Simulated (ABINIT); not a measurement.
# Selenium (P3_121, 3 atoms a cell): changed settings of a GW run in ABINIT

A base run on Selenium (P3_121, 3 atoms a cell), then changed inputs.

Main program and level: ABINIT 10.8.3; PBE and many-body steps on it, plane waves.

This is a report of a sequence of runs, with most program output left out.

### 1. The structure

It takes space group P3_121 (No. 152, trigonal). The conventional cell has a = 4.366 Å, b = 4.366 Å, c = 4.954 Å, α = 90.00°, β = 90.00°, γ = 120.00°. Se has 2 Se at 2.37 Å nearest.

The cell and positions come from the Crystallography Open Database and are kept as given unless a step says otherwise.

### 2. Screening, 3×3×2 mesh, 149 bands, screening to 152.4 eV

This step: ABINIT 10.8.3; RPA screening on PBE, plane waves, norm-conserving pseudopotentials.

The RPA dielectric matrix is built and inverted for each q.

The input, run.abi:

```
acell 3*1.0 Angstrom
rprim 
  4.366199999998 0.000000000000 0.000000000000
  -2.183099999999 3.781240118002 0.000000000000
  0.000000000000 0.000000000000 4.953600000000
ntypat 1
znucl 34
natom 3
typat 1 1 1
xred 
  0.225400000000 -0.000000000000 0.333333333333
  -0.000000000000 0.225400000000 0.666666666667
  0.774600000000 0.774600000000 0.000000000000
pp_dirpath "pseudos"
pseudos "Se.upf"
ecut 48
ngkpt 3 3 2
nshiftk 1
shiftk 0 0 0
kptopt 1
chksymbreak 0
istwfk *1
occopt 1
irdwfk 1
optdriver 3
nband 149
ecuteps 5.6
inclvkb 2
awtr 1
symchi 1
indata_prefix "in"
outdata_prefix "out"
tmpdata_prefix "tmp"
```

On the command line:

```
$ OMP_NUM_THREADS=1 mpirun -n 4 abinit run.abi > log
```

Wall time 4.1 min (4 MPI ranks of Intel Xeon Platinum 8259CL at 2.50GHz (Skylake/Cascade Lake), shared host); peak memory 1.7 GiB; 16 min of CPU time.

This step gave:

| Quantity | Value |
| --- | --- |
| ε∞ with local fields, on this mesh, along the program's q direction | 15.67 |
| the same without local fields | 17.82 |
| plasma frequency | 34.84 eV |
| plane waves in the screening matrix | 363 |

Local fields lower ε∞ by 12 %. On a Γ-centred mesh this coarse the value itself is usually too large, while a short band sum pulls it down.

### 3. Base

The self-energy is evaluated for the states that the input lists, and the levels follow from it, in one-shot runs by the linearised quasiparticle equation.

This step: G0W0 on PBE, plane waves, norm-conserving pseudopotentials.

run.abi: that of step 2 with these lines changed.

```diff
@@ -24,8 +24,17 @@
 irdwfk 1
-optdriver 3
+optdriver 4
 nband 149
+gwcalctyp 0
+ecutsigx 48
+symsigma 1
+nkptgw 2
+kptgw 
+  0.3333333333 0.3333333333 0.5000000000
+  0.0000000000 0.0000000000 0.0000000000
+bdgw 
+  35 39
+  34 38
 ecuteps 5.6
-inclvkb 2
-awtr 1
-symchi 1
+irdscr 1
+ppmodel 1
 indata_prefix "in"
```

Run time: 42 s. Hardware: 4 MPI ranks; peak memory 1.3 GiB; 2.8 min of CPU time.

This step gave:

```yaml
g0w0_gap_on_the_points_computed: 1.921 eV
starting_gap_on_the_mesh: 1.265 eV
k_of_the_valence_top: 0.3333, 0.3333, 0.5
k_of_the_conduction_bottom: 0.3333, 0.3333, 0.5
z_at_the_valence_top: 0.782
z_at_the_conduction_bottom: 0.787
least_direct_g0w0_gap_on_the_computed_points: 1.921 eV
```

The gap on the mesh goes from 1.27 eV to 1.92 eV, a correction of +0.66 eV.

### 4. Coulomb singularity

run.abi: that of step 3 with these lines changed.

```diff
@@ -39,2 +39,3 @@
 ppmodel 1
+gw_icutcoul 3
 indata_prefix "in"
```

Run time: 46 s. Hardware: 4 MPI ranks; peak memory 1.3 GiB.

Numbers from this step:

| Item | Value |
| --- | --- |
| G0W0 gap on the points computed | 1.910 eV |
| starting gap on the mesh | 1.265 eV |
| k of the valence top | 0.3333, 0.3333, 0.5 |
| k of the conduction bottom | 0.3333, 0.3333, 0.5 |
| Z at the valence top | 0.787 |
| Z at the conduction bottom | 0.792 |
| least direct G0W0 gap on the computed points | 1.910 eV |

Against G0W0 in ABINIT (3×3×2 mesh, 149 bands, screening to 152.4 eV, Godby-Needs plasmon pole), the gap moves by −0.011 eV.

### 5. Side by side

Times are wall times on 4 MPI ranks of Intel Xeon Platinum 8259CL at 2.50GHz (Skylake/Cascade Lake), shared host. The host was busy with other work, so they are no guide to cost. A run's time includes the screening step that it read.

```csv
run,mesh,bands,screening cutoff (eV),DFT gap (eV),gap on the mesh (eV),direct (eV),ε∞ used,time
base,3×3×2,149,152.4,1.265,1.921,1.921,15.67,4.8 min
Coulomb singularity,3×3×2,149,152.4,1.265,1.910,1.910,15.67,4.9 min
```

### 6. Results

```
base                : 1.921 eV
Coulomb singularity : 1.910 eV
known limits        : not at the basis limit; no spin-orbit coupling; coarse k mesh
```

What this shows: Coulomb singularity: −0.011 eV against base (keys changed: gw_icutcoul). Bands and cutoff are finite, so the gap is not at the basis limit. The miss can reach some tenths of an eV and take either sign; the mesh is an error of its own. In the G0W0 runs levels were corrected at 2 k points alone, so a gap called «on the mesh» is the least over those, and an edge elsewhere would be missed. The 3×3×2 mesh is coarse for this cell, which bears on the long-range parts of exchange and screening. The many-body steps are scalar-relativistic: spin-orbit coupling is not in them.

[Paths, hosts, dates, memory and timing lines, banners, echoed tables and standing remarks are left out of the program output.]

[Logs are printed without paths, hosts, clocks, repeated set-up lines and the standing remarks that a program may print on its own settings, such as how far it seeks lower states.]

[Runs of the session that timed out or met a known fault of the program may be left out.]

[Hosts, paths, dates, database ids (printed as entryN), source tags and the programs' standing remarks are cut or masked in the printed files.]

[G0W0 gaps are taken among the corrected bands and points alone; a level outside them can change the order at an edge.]

[Where the unnamed code stands beside ABINIT at settings called matched, ABINIT's density can come from a denser mesh and the files from another edition; pairs whose starting gaps differed by over 0.03 eV were left out, so agreement reads better than it is.]
